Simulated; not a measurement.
# Glassy 66SiO2-6Al2O3-14Na2O-14Li2O (mol %) (109 atoms): where an added charge goes

Aim: add and remove one electron in glassy 66SiO2-6Al2O3-14Na2O-14Li2O (mol %) (109 atoms), with atoms held and relaxed, and read trapping energy and localisation.

Method: Kohn-Sham DFT, PBE, PAW (set soft_2), plane waves.

### Step 1. Starting point

The cell holds 109 atoms: 23 Si, 4 Al, 10 Na, 10 Li and 62 O. Cell: a = 11.072 Å, b = 11.072 Å, c = 11.072 Å, α = 90.0°, β = 90.0°, γ = 90.0°. 109 atoms (23 Si, 4 Al, 10 Na, 10 Li, 62 O) placed at random at 2.41 g/cm³, melted at 4000 K for 10 ps at fixed volume with the Morse and Coulomb pair potential with partial charges (Pedone, Malavasi, Menziani, Cormack and Segre, J. Phys. Chem. B 110, 11780 (2006)). Quenched from 4000 K to 300 K at 50 K/ps and fixed volume, held 10 ps at zero pressure, then minimised at fixed cell.

What the set-up can't give: The quench rate of 50 K/ps far exceeds what a furnace or splat quench reaches, so expect more defects and frozen-in strain than in a real sample. The starting topology of bonds comes from the classical model, and needn't be the one that DFT or experiment would give. The Brillouin zone is sampled at Γ only, in a cell whose shortest periodic width is 11 Å.

### Step 2. Single point at the start

The forces at the start show how far the geometry lies from a minimum of this functional.

Input file input.yaml:

```yaml
crystal:
  lattice:
    - [11.07229, 0.0, 0.0]
    - [0.0, 11.07229, 0.0]
    - [0.0, 0.0, 11.07229]
  atoms:
    - { symbol: Si, position: [0.00692, 0.46353, 0.19083] }
    - { symbol: Si, position: [0.23316, 0.33918, 0.29396] }
    - { symbol: Si, position: [0.58648, 0.17954, 0.06398] }
    - { symbol: Si, position: [0.62103, 0.43747, 0.46382] }
    - { symbol: Si, position: [0.24532, 0.7092, 0.36003] }
    - { symbol: Si, position: [0.96716, 0.89121, 0.90077] }
    - { symbol: Si, position: [0.33263, 0.85661, 0.59728] }
    - { symbol: Si, position: [0.69034, 0.93677, 0.93033] }
    - { symbol: Si, position: [0.4814, 0.02213, 0.27522] }
    - { symbol: Si, position: [0.86671, 0.2639, 0.87209] }
    - { symbol: Si, position: [0.76772, 0.62284, 0.62773] }
    - { symbol: Si, position: [0.23136, 0.19106, 0.52666] }
    - { symbol: Si, position: [0.49025, 0.08141, 0.54193] }
    - { symbol: Si, position: [0.17514, 0.56386, 0.58082] }
    - { symbol: Si, position: [0.44208, 0.5268, 0.25357] }
    - { symbol: Si, position: [0.71452, 0.09246, 0.70273] }
    - { symbol: Si, position: [0.07239, 0.84815, 0.16106] }
    - { symbol: Si, position: [0.64324, 0.79784, 0.32605] }
    - { symbol: Si, position: [0.42315, 0.45206, 0.6717] }
    - { symbol: Si, position: [0.00218, 0.75064, 0.65693] }
    - { symbol: Si, position: [0.12664, 0.51768, 0.9305] }
    - { symbol: Si, position: [0.03527, 0.32065, 0.64917] }
    - { symbol: Si, position: [0.84785, 0.22919, 0.13761] }
    - { symbol: Al, position: [0.19795, 0.06458, 0.28918] }
    - { symbol: Al, position: [0.842, 0.6784, 0.16078] }
    - { symbol: Al, position: [0.85226, 0.54292, 0.88857] }
    - { symbol: Al, position: [0.25203, 0.27232, 0.81009] }
    - { symbol: Na, position: [0.61363, 0.37765, 0.83496] }
    - { symbol: Na, position: [0.0987, 0.11402, 0.02036] }
    - { symbol: Na, position: [0.93655, 0.73689, 0.39458] }
    - { symbol: Na, position: [0.933, 0.00892, 0.41082] }
    - { symbol: Na, position: [0.40555, 0.45647, 0.97188] }
    - { symbol: Na, position: [0.8988, 0.44612, 0.43238] }
    - { symbol: Na, position: [0.58315, 0.7063, 0.79929] }
    - { symbol: Na, position: [0.41062, 0.01305, 0.83128] }
    - { symbol: Na, position: [0.79724, 0.94819, 0.18912] }
    - { symbol: Na, position: [0.68691, 0.47052, 0.10908] }
    - { symbol: Li, position: [0.79537, 0.8875, 0.55444] }
    - { symbol: Li, position: [0.54484, 0.779, 0.58284] }
    - { symbol: Li, position: [0.81804, 0.2028, 0.48388] }
    - { symbol: Li, position: [0.16654, 0.04552, 0.78162] }
    - { symbol: Li, position: [0.982, 0.01742, 0.6477] }
    - { symbol: Li, position: [0.22647, 0.75216, 0.79697] }
    - { symbol: Li, position: [0.33462, 0.20365, 0.04764] }
    - { symbol: Li, position: [0.67026, 0.18657, 0.32409] }
    - { symbol: Li, position: [0.58262, 0.70353, 0.07705] }
    - { symbol: Li, position: [0.38184, 0.65619, 0.83572] }
    - { symbol: O, position: [0.31007, 0.52295, 0.60945] }
    - { symbol: O, position: [0.24138, 0.93691, 0.67129] }
    - { symbol: O, position: [0.00484, 0.54167, 0.85917] }
    - { symbol: O, position: [0.76755, 0.56346, 0.75861] }
    - { symbol: O, position: [0.34787, 0.4091, 0.24377] }
    - { symbol: O, position: [0.24562, 0.30648, 0.4359] }
    - { symbol: O, position: [0.70054, 0.25306, 0.12008] }
    - { symbol: O, position: [0.49797, 0.55437, 0.12654] }
    - { symbol: O, position: [0.81074, 0.0618, 0.60482] }
    - { symbol: O, position: [0.1855, 0.38741, 0.89287] }
    - { symbol: O, position: [0.60378, 0.83145, 0.95859] }
    - { symbol: O, position: [0.83235, 0.90817, 0.95808] }
    - { symbol: O, position: [0.91867, 0.34922, 0.16829] }
    - { symbol: O, position: [0.48208, 0.52482, 0.77984] }
    - { symbol: O, position: [0.45319, 0.94238, 0.56746] }
    - { symbol: O, position: [0.28592, 0.79983, 0.46927] }
    - { symbol: O, position: [0.89727, 0.19498, 0.00025] }
    - { symbol: O, position: [0.70224, 0.71486, 0.21966] }
    - { symbol: O, position: [0.00415, 0.012, 0.83455] }
    - { symbol: O, position: [0.13197, 0.683, 0.65717] }
    - { symbol: O, position: [0.56403, 0.90684, 0.25583] }
    - { symbol: O, position: [0.75664, 0.86412, 0.38416] }
    - { symbol: O, position: [0.38688, 0.76443, 0.69414] }
    - { symbol: O, position: [0.52268, 0.41997, 0.5713] }
    - { symbol: O, position: [0.22715, 0.61585, 0.91173] }
    - { symbol: O, position: [0.96683, 0.79266, 0.79234] }
    - { symbol: O, position: [0.54632, 0.48046, 0.346] }
    - { symbol: O, position: [0.1632, 0.61209, 0.44289] }
    - { symbol: O, position: [0.3646, 0.14865, 0.55268] }
    - { symbol: O, position: [0.9108, 0.64968, 0.5984] }
    - { symbol: O, position: [0.70802, 0.74999, 0.63771] }
    [... 25 atom lines left out ...]
    - { symbol: O, position: [0.53093, 0.08566, 0.4017] }
    - { symbol: O, position: [0.06387, 0.85847, 0.01082] }
    - { symbol: O, position: [0.16464, 0.09725, 0.44008] }
    - { symbol: O, position: [0.9595, 0.28394, 0.53933] }
    - { symbol: O, position: [0.91999, 0.56433, 0.24481] }
    - { symbol: O, position: [0.55973, 0.73459, 0.4154] }
kpoints:
  mp_grid: { grid: [1, 1, 1] }
hamiltonian:
  xc: pbe
scf:
  occupations: { method: gaussian, width: 0.025 }
output:
  forces: true
```

Command:

```bash
$ dft run input.yaml --threads 4 --pin off --max-ram 8192MiB --backend cpu --events-out ev --progress --plain --runs-dir out
```

Numbers of over 12 decimals in the logs are rounded to 6 here.

Output:

```text
Engine: dft, aarch64-unknown-linux-gnu
Pseudopotentials: kind: paw
Pseudopotential: Si, paw, valence charge 4, recommended cutoff 420 eV (normal), Si.paw
Pseudopotential: Al, paw, valence charge 3, recommended cutoff 420 eV (normal), Al.paw
Pseudopotential: Na, paw, valence charge 9, recommended cutoff 420 eV (normal), Na.paw
Pseudopotential: Li, paw, valence charge 3, recommended cutoff 420 eV (normal), Li.paw
Pseudopotential: O, paw, valence charge 6, recommended cutoff 420 eV (normal), O.paw
[... 5 lines on functional and potentials left out ...]
Crystal: 109 atoms, lattice volume = 1357.414 Å³
Basis set: ecut = 420 eV, 26745 PW (Γ), exchange–correlation on 150×150×150 points (8 copies of the dense FFT grid, shifted against one another)
Bands: 407, of which v1, the nominal top of the filled ones, is band 298 counted from 1 (297 counted from 0)
Symmetry: 1 space group operations
Space group: P1 (ITA 1), of the structure as read, at distance tolerance 1.1e-4 Å
k-points: 1
[... 11 lines on functional and potentials left out ...]
Initial density: superposition of atomic densities (neutral atoms: chi_scale 0, normalization atom), corrected by the library's trained network
Initial wavefunctions: pseudopotential atomic-orbital guess
Functional: x = pbe(κ = 0.804, μ = 0.219515), c = pbe(β = 0.066725)
SCF iter   1: F=—  HF=-68980.851741 eV  |F-HF|=—  |Δ(HF+E_count)|=         —  Δρ=2.03e-3  dr2=8.74e-2  ethr=1.77e-3  ⟨swp⟩=5.0  Hψ=1603  notcnv=0  defer=99
preconditioner: auto → Resta (q_TF=auto, 2.379 Å⁻¹)  ε∞=2.8  [insulator: Δε(μ)=2.700 eV  Ē_g=17.482 eV  σ=0.025 eV  W_gap=1.00  n_scr=304 (ndim 8)  ℏωp=23.8 eV  f_vac=0.122  D(μ)=0.00/eV (n_scr^D=0)  ε∞_Penn≈2.8]
SCF iter   2: F=—  HF=-68980.853145 eV  |F-HF|=—  |Δ(HF+E_count)|=   1.40e-3  Δρ=1.12e-3  dr2=2.21e-2  ethr=1.47e-5  ⟨swp⟩=2.0  Hψ=728  notcnv=0  defer=105
SCF iter   3: F=—  HF=-68980.854136 eV  |F-HF|=—  |Δ(HF+E_count)|=   9.91e-4  Δρ=5.31e-4  dr2=5.96e-3  ethr=3.72e-6  ⟨swp⟩=2.0  Hψ=507  notcnv=0  defer=44
automatic band count: iteration 3 solves 346 bands in place of 407: the levels show a gap, and the empty bands left out lie too high to hold charge; the band table lists the bands solved (type scf.n_extra_bands for more)
SCF iter   4: F=—  HF=-68980.853678 eV  |F-HF|=—  |Δ(HF+E_count)|=   4.58e-4  Δρ=1.76e-4  dr2=5.31e-4  ethr=9.99e-7  ⟨swp⟩=2.0  Hψ=506  notcnv=0  defer=44
SCF iter   5: F=—  HF=-68980.853729 eV  |F-HF|=—  |Δ(HF+E_count)|=   5.10e-5  Δρ=1.07e-4  dr2=1.34e-4  ethr=8.91e-8  ⟨swp⟩=2.0  Hψ=556  notcnv=0  defer=44
SCF iter   6: F=—  HF=-68980.853752 eV  |F-HF|=—  |Δ(HF+E_count)|=   2.30e-5  Δρ=3.48e-5  dr2=1.61e-5  ethr=2.24e-8  ⟨swp⟩=2.0  Hψ=539  notcnv=0  defer=44
SCF iter   7: F=—  HF=-68980.851354 eV  |F-HF|=—  |Δ(HF+E_count)|=   2.40e-3  Δρ=1.21e-5  dr2=1.96e-6  ethr=2.71e-9  ⟨swp⟩=2.0  Hψ=644  notcnv=0  defer=44
SCF iter   8: F=—  HF=-68980.851356 eV  |F-HF|=—  |Δ(HF+E_count)|=   1.71e-6  Δρ=7.12e-6  dr2=5.75e-7  ethr=3.29e-10  ⟨swp⟩=2.0  Hψ=573  notcnv=0  defer=44
SCF iter   9: F=-68980.851356 eV  HF=-68980.851356 eV  |F-HF|=1.50e-9  |Δ(HF+E_count)|=   2.90e-8  Δρ=2.27e-6  dr2=6.23e-8  ethr=1.68e-11  ⟨swp⟩=3.0  Hψ=1201  notcnv=0
SCF 1 converged in 9 iterations: F = -68980.851356 eV  dr2 = 6.23e-8
  greatest PAW one-centre occupation: 1.000 electrons in one spin orbital (limit 2), on the Li atom at site 40 (counted from 0), in its partial waves of l = 0
SCF converged after 9 iterations
Free energy (F): -68980.851356 eV
Harris-Foulkes:  -68980.851356 eV  (|F-HF|=1.50e-9)
Internal energy: -68980.851356 eV  (E = F + TS)
E sigma→0 (E₀):  -68980.851356 eV
Fermi energy:    5.955105 eV
--- Per-component energies (eV) ---
  E_band       = -4640.374308
  E_kinetic    = 13673.879926
  E_local      = -45046.500285  (includes V_loc(G=0)·N_el)
  E_nonlocal   = 4408.288661
  E_hartree    = 16487.885891
  E_xc         = -6576.842649
  E_vxc        = -7768.855444  (∫ρ·V_xc dr)
  E_paw        = -26369.618961  (= ΣΔE_a)
  E_vpaw       = -2883.108078  (= ΣTr[D̂ρ^β])
  E_aug_tail   = 0.158539  (compensation charges beyond the density's cutoff)
  E_ewald      = -25558.102477
  E_smearing   = -0.000000  (= −TS)
  E_closure    = -0.000000  (closes the sum)
  Σ components = -68980.851356   (vs F -68980.851356, Δ=0.00e0)
--- Forces (eV/Å), atoms counted from 1 ---
  atom   1  Si     0.94909179    -0.23342301    -2.10156341
  atom   2  Si     0.06448637    -1.14048742     0.49940872
  atom   3  Si     1.62206381    -2.03721578     0.03046554
  atom   4  Si    -0.57735319     0.49581629     0.70190317
  atom   5  Si     0.10433979    -0.42809900     1.39451011
  atom   6  Si    -0.12214389     0.31347563    -0.59538412
  atom   7  Si    -0.30244760     0.72999340     0.07582359
  atom   8  Si     0.58851873     1.57187191    -0.06197491
  atom   9  Si     0.18198701    -0.36770042     0.89251404
  atom  10  Si    -0.30924223     0.48854489     0.23086868
  atom  11  Si     0.37812828     0.74596108     0.37005634
  atom  12  Si     0.06791567     0.65409225    -2.21464953
  atom  13  Si    -1.12071207    -1.61967829    -1.08391594
  atom  14  Si     0.43348089     0.03463076     0.24979327
[...]
atom 108  O     -0.60212434     0.61894459     1.50893194
  atom 109  O     -1.61059687    -1.24910045     1.60471090
  max |Σ_I F_I| component: 9.54e-5 eV/Å
```

It took 24 s on 4 threads of Arm Neoverse N1, shared host; peak memory 1.8 GiB.

Reading the cycles: dr2 is the Hartree energy of the density residual (eV), the measure of convergence; HF is the Harris–Foulkes estimate of the energy, which meets the free energy F at convergence.

The r.m.s. force at the start is 0.87 eV/Å.

### Step 3. Relaxation

The atoms are relaxed in the fixed cell, aiming at the force tolerance of the input.

Input file input.yaml:

```yaml
crystal:
  lattice:
    - [11.07229, 0.0, 0.0]
    - [0.0, 11.07229, 0.0]
    - [0.0, 0.0, 11.07229]
  atoms:
    [... the 109 atom lines of step 2 ...]
kpoints:
  mp_grid: { grid: [1, 1, 1] }
hamiltonian:
  xc: pbe
scf:
  occupations: { method: gaussian, width: 0.025 }
output:
  forces: true
relax:
  f_tol: 0.05
  max_steps: 120
```

Output:

```text
[...]
Crystal: 109 atoms, lattice volume = 1357.414 Å³
Basis set: ecut = 420 eV, 26745 PW (Γ), exchange–correlation on 150×150×150 points (8 copies of the dense FFT grid, shifted against one another)
Bands: 407, of which v1, the nominal top of the filled ones, is band 298 counted from 1 (297 counted from 0)
Symmetry: 1 space group operations
[...]
k-points: 1
[...]
SCF iter   1: F=—  HF=-68980.851738 eV  |F-HF|=—  |Δ(HF+E_count)|=         —  Δρ=2.03e-3  dr2=8.74e-2  ethr=1.77e-3  ⟨swp⟩=5.0  Hψ=1603  notcnv=0  defer=99
[...]
SCF iter   5: F=—  HF=-68980.851349 eV  |F-HF|=—  |Δ(HF+E_count)|=   6.26e-5  Δρ=1.08e-4  dr2=1.36e-4  ethr=8.95e-8  ⟨swp⟩=2.0  Hψ=609  notcnv=0  defer=105
SCF iter   6: F=-68980.851349 eV  HF=-68980.851350 eV  |F-HF|=1.15e-6  |Δ(HF+E_count)|=   1.36e-6  Δρ=3.44e-5  dr2=1.60e-5  ethr=1.05e-8  ⟨swp⟩=2.0  Hψ=1247  notcnv=0
SCF 1 converged in 6 iterations: F = -68980.851349 eV  dr2 = 1.60e-5
[...]
relax step   1: F+E_penalty+E_count = -68980.85134927 eV  Δ(F+E_penalty+E_count) = +0.000e0 eV  max|allowed force component| = 2.468e0 eV/Å  Δτ_max = 0.0000 Å  (6 SCF iters, dr2 threshold 6.25e-5 eV, accepted)
[...]
relax step   2: F+E_penalty+E_count = -68984.07313366 eV  Δ(F+E_penalty+E_count) = -3.222e0 eV  max|allowed force component| = 1.658e0 eV/Å  Δτ_max = 0.1874 Å  (6 SCF iters, dr2 threshold 1.00e-4 eV, accepted)
[...]
relax step   3: F+E_penalty+E_count = -68985.97525528 eV  Δ(F+E_penalty+E_count) = -1.902e0 eV  max|allowed force component| = 4.571e-1 eV/Å  Δτ_max = 0.1947 Å  (6 SCF iters, dr2 threshold 1.00e-4 eV, accepted)
relax step   4: F+E_penalty+E_count = -68986.37324516 eV  Δ(F+E_penalty+E_count) = -3.980e-1 eV  max|allowed force component| = 7.070e-1 eV/Å  Δτ_max = 0.2000 Å  (7 SCF iters, dr2 threshold 1.59e-5 eV, accepted)
relax step   5: F+E_penalty+E_count = -68986.54676996 eV  Δ(F+E_penalty+E_count) = -1.735e-1 eV  max|allowed force component| = 2.217e-1 eV/Å  Δτ_max = 0.1453 Å  (6 SCF iters, dr2 threshold 3.80e-5 eV, accepted)
relax step   6: F+E_penalty+E_count = -68986.71292029 eV  Δ(F+E_penalty+E_count) = -1.662e-1 eV  max|allowed force component| = 2.941e-1 eV/Å  Δτ_max = 0.2000 Å  (7 SCF iters, dr2 threshold 4.83e-6 eV, accepted)
relax step   7: F+E_penalty+E_count = -68986.81726762 eV  Δ(F+E_penalty+E_count) = -1.043e-1 eV  max|allowed force component| = 3.405e-1 eV/Å  Δτ_max = 0.1959 Å  (7 SCF iters, dr2 threshold 8.50e-6 eV, accepted)
relax step   8: F+E_penalty+E_count = -68986.90039374 eV  Δ(F+E_penalty+E_count) = -8.313e-2 eV  max|allowed force component| = 2.387e-1 eV/Å  Δτ_max = 0.2000 Å  (6 SCF iters, dr2 threshold 1.00e-4 eV, accepted)
relax step   9: F+E_penalty+E_count = -68986.94643223 eV  Δ(F+E_penalty+E_count) = -4.604e-2 eV  max|allowed force component| = 2.083e-1 eV/Å  Δτ_max = 0.0832 Å  (6 SCF iters, dr2 threshold 2.80e-5 eV, accepted)
relax step  10: F+E_penalty+E_count = -68986.98055933 eV  Δ(F+E_penalty+E_count) = -3.413e-2 eV  max|allowed force component| = 1.933e-1 eV/Å  Δτ_max = 0.0871 Å  (6 SCF iters, dr2 threshold 2.13e-5 eV, accepted)
relax step  11: F+E_penalty+E_count = -68987.00851541 eV  Δ(F+E_penalty+E_count) = -2.796e-2 eV  max|allowed force component| = 1.567e-1 eV/Å  Δτ_max = 0.0787 Å  (6 SCF iters, dr2 threshold 2.85e-5 eV, accepted)
relax step  12: F+E_penalty+E_count = -68987.02770404 eV  Δ(F+E_penalty+E_count) = -1.919e-2 eV  max|allowed force component| = 1.410e-1 eV/Å  Δτ_max = 0.1293 Å  (6 SCF iters, dr2 threshold 1.61e-5 eV, accepted)
relax step  13: F+E_penalty+E_count = -68987.04128795 eV  Δ(F+E_penalty+E_count) = -1.358e-2 eV  max|allowed force component| = 1.796e-1 eV/Å  Δτ_max = 0.0715 Å  (6 SCF iters, dr2 threshold 1.31e-5 eV, accepted)
relax step  14: F+E_penalty+E_count = -68987.05157092 eV  Δ(F+E_penalty+E_count) = -1.028e-2 eV  max|allowed force component| = 1.146e-1 eV/Å  Δτ_max = 0.0894 Å  (5 SCF iters, dr2 threshold 2.61e-5 eV, accepted)
relax step  15: F+E_penalty+E_count = -68987.06053379 eV  Δ(F+E_penalty+E_count) = -8.963e-3 eV  max|allowed force component| = 1.034e-1 eV/Å  Δτ_max = 0.1025 Å  (6 SCF iters, dr2 threshold 5.34e-6 eV, accepted)
relax step  16: F+E_penalty+E_count = -68987.06705925 eV  Δ(F+E_penalty+E_count) = -6.525e-3 eV  max|allowed force component| = 8.658e-2 eV/Å  Δτ_max = 0.0479 Å  (6 SCF iters, dr2 threshold 4.35e-6 eV, accepted)
relax step  17: F+E_penalty+E_count = -68987.06641796 eV  Δ(F+E_penalty+E_count) = +6.413e-4 eV  max|allowed force component| = 1.391e-1 eV/Å  Δτ_max = 0.2000 Å  (7 SCF iters, dr2 threshold 5.25e-6 eV, rejected (line search))
relax step  18: F+E_penalty+E_count = -68987.08010121 eV  Δ(F+E_penalty+E_count) = -1.304e-2 eV  max|allowed force component| = 3.468e-2 eV/Å  Δτ_max = 0.0969 Å  (8 SCF iters, accepted)
relax step  19: F+E_penalty+E_count = -68987.08129776 eV  Δ(F+E_penalty+E_count) = -1.197e-3 eV  max|allowed force component| = 6.986e-2 eV/Å  Δτ_max = 0.0642 Å  (8 SCF iters, accepted)
relax step  20: F+E_penalty+E_count = -68987.07623912 eV  Δ(F+E_penalty+E_count) = +5.059e-3 eV  max|allowed force component| = 1.188e-1 eV/Å  Δτ_max = 0.1500 Å  (9 SCF iters, rejected (line search))
[...]
relax step  21: F+E_penalty+E_count = -68987.08504234 eV  Δ(F+E_penalty+E_count) = -3.745e-3 eV  max|allowed force component| = 3.597e-2 eV/Å  Δτ_max = 0.0659 Å  (8 SCF iters, accepted)
SCF converged after 8 iterations
Free energy (F): -68987.085042 eV
[...]
Internal energy: -68987.085042 eV  (E = F + TS)
E sigma→0 (E₀):  -68987.085042 eV
Fermi energy:    5.807060 eV
[...]
Σ components = -68987.085042   (vs F -68987.085042, Δ=0.00e0)
--- Forces (eV/Å), atoms counted from 1 ---
  atom   1  Si     0.00075546    -0.00080387    -0.00303926
  atom   2  Si     0.00081553     0.00475922     0.00247629
  atom   3  Si    -0.00723084    -0.00925154    -0.01124063
  atom   4  Si    -0.01212230     0.02493893    -0.01311439
[...]
atom 109  O      0.00268351    -0.00501112    -0.00832798
  max |Σ_I F_I| component: 1.79e-4 eV/Å
--- Relaxed structure (21 steps of the walk, 19 accepted, 0 SCFs on fresh bases) ---
  F+E_penalty+E_count = -68987.08504234 eV   max|allowed force component| = 3.597e-2 eV/Å
  atoms:
    - { symbol: Si, position: [0.012554, 0.469416, 0.180665] }
    - { symbol: Si, position: [0.239518, 0.339444, 0.277296] }
    - { symbol: Si, position: [0.601047, 0.161166, 0.071259] }
    - { symbol: Si, position: [0.616740, 0.445141, 0.475451] }
[...]
- { symbol: O, position: [0.574561, 0.731237, 0.405948] }
```

Wall time 6.8 min (4 threads); peak memory 1.8 GiB; 26 min of CPU time.

The relaxation converged after 21 steps, 6.23 eV below its start, with a largest force component of 0.036 eV/Å.

(Part 1 of 4 ends here.)

[Logs are printed without paths, hosts, clocks, repeated set-up lines and the standing remarks that a program may print on its own settings, such as how far it seeks lower states.]

[Hosts, paths, dates, database ids (printed as entryN), source tags and the programs' standing remarks are cut or masked in the printed files.]
